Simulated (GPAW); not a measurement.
Consider Li on a Na site in NaTaO3.

```
Ta Li Na O
1.0
     5.55030    0.00000    3.93350
     0.00000    5.55030    3.93350
     0.00000   -5.55030    3.93350
Ta Li Na O
4 1 3 12
Direct
  0.50391 0.99617 0.50360
  0.50565 0.49210 0.99788
  0.00893 0.99646 0.99932
  0.00804 0.49301 0.49567
  0.52199 0.00735 0.01591
  0.50727 0.49379 0.49700
  0.00153 0.49950 0.99949
  0.00643 0.99462 0.49613
  0.78917 0.96396 0.25431
  0.79188 0.44850 0.74165
  0.70060 0.79591 0.58838
  0.69881 0.20620 0.00129
  0.19971 0.04146 0.74235
  0.20102 0.55210 0.25453
  0.29464 0.20633 0.40499
  0.29175 0.79446 0.99677
  0.45231 0.29733 0.74662
  0.53637 0.70933 0.25048
  0.94728 0.29743 0.25254
  0.03814 0.70996 0.74920
```

Absorber: atom 5, with 1 O at 2.09 Å, 1 O at 2.17 Å, 1 O at 2.39 Å and 1 O at 2.47 Å (distorted square planar; the defect atom itself). Method: GPAW, PBE, excited-electron core hole (neutral cell), 20-atom cell with 6.8 Å between holes, 3×3×3 k points, dipole transitions, Gaussian full width 0.9 eV up to 4 eV, rising linearly to 3.5 eV at 25 eV, without spin-orbit coupling.

**Question.** Where do the maxima of the Li K edge fall?

Main maxima up to 24 eV above the zero (height): 1.8 eV (2.93), 4.2 eV (4.29) and 16.8 eV (0.86). A K edge sees empty p states on the absorber. The total-energy difference is 60.27 eV. One term is added: -3.34 eV, since the hole is spin-paired here and a spin-polarised one costs that much less in the free atom (computed apart). The photon energy is then 56.93 eV. The tabulated edge of the element is 54.7 eV. The functional leaves an error of a few eV in such absolute values.

The Li K spectrum (energy from the bottom of the conduction band, which holds the excited electron; intensity scaled to a mean of 1 over the first 20 eV):

```csv
E (eV),isotropic,ε ∥ x,ε ∥ z
-2.0,0.00,0.00,0.00
-1.5,0.00,0.00,0.00
-1.0,0.00,0.00,0.00
-0.5,0.00,0.00,0.00
0.0,0.01,0.01,0.01
0.5,0.11,0.12,0.08
1.0,0.67,0.80,0.43
1.5,2.29,2.92,1.09
2.0,2.84,3.66,1.20
2.5,2.07,2.61,0.95
3.0,1.46,1.74,0.88
3.5,1.74,1.55,2.13
4.0,3.86,3.18,5.27
4.5,3.77,3.08,5.20
5.0,1.87,1.53,2.56
5.5,1.49,1.25,1.99
6.0,1.38,1.12,1.93
6.5,0.98,0.79,1.38
7.0,0.64,0.53,0.89
7.5,0.46,0.38,0.63
8.0,0.42,0.36,0.54
8.5,0.40,0.37,0.45
9.0,0.36,0.39,0.32
9.5,0.35,0.40,0.23
10.0,0.36,0.42,0.23
10.5,0.38,0.44,0.27
11.0,0.41,0.44,0.32
11.5,0.42,0.45,0.35
12.0,0.45,0.47,0.38
12.5,0.50,0.52,0.43
13.0,0.55,0.58,0.46
13.5,0.58,0.62,0.48
14.0,0.59,0.63,0.48
14.5,0.62,0.65,0.51
15.0,0.68,0.71,0.57
15.5,0.76,0.78,0.65
16.0,0.82,0.84,0.71
16.5,0.85,0.88,0.74
17.0,0.85,0.90,0.73
17.5,0.83,0.89,0.70
18.0,0.78,0.85,0.65
18.5,0.73,0.80,0.60
19.0,0.66,0.73,0.56
19.5,0.60,0.65,0.52
20.0,0.53,0.57,0.47
20.5,0.47,0.50,0.42
21.0,0.41,0.45,0.37
21.5,0.37,0.40,0.33
22.0,0.34,0.37,0.30
22.5,0.32,0.35,0.29
23.0,0.31,0.33,0.28
23.5,0.30,0.31,0.29
24.0,0.29,0.29,0.30
24.5,0.29,0.28,0.32
25.0,0.29,0.28,0.34
25.5,0.30,0.28,0.36
26.0,0.31,0.28,0.38
26.5,0.32,0.28,0.40
27.0,0.32,0.29,0.41
27.5,0.33,0.30,0.41
```

In so small a cell the defects form an ordered array, and no site is far from one. The mesh is coarse (0.38 Å⁻¹ between points), so small maxima may be mesh ripples.

Wall times of the underlying runs (GPAW, PBE, Na3LiTa4O12, 20 atoms, cutoff 450 eV), all on 4 MPI ranks of Intel Xeon Platinum 8488C (Sapphire Rapids), shared host:

| run | k-mesh | spectrum's k-mesh | empty bands | core hole | wall time |
| --- | --- | --- | --- | --- | --- |
| SCF | 3×3×3 | – | – | – | 75 s |
| core-level spectrum | 2×2×2 | 3×3×3 | 135 | XCH | 2 min |

[Banner, clock and machine lines of the logs are left out without a mark of their own.]

[Logs are printed without paths, hosts, clocks, repeated set-up lines and the standing remarks that a program may print on its own settings, such as how far it seeks lower states.]

[Hosts, paths, dates, database ids (printed as entryN), source tags and the programs' standing remarks are cut or masked in the printed files.]

[Lists of maxima count a maximum above −3 eV only where it reaches 4 % of the highest in the window and stands out from its surroundings by 2 % of it (1.5 % where it reaches 55 %); shoulders and weaker maxima are passed over, and of the rest the first, up to two pre-edge ones and the few strongest are named.]
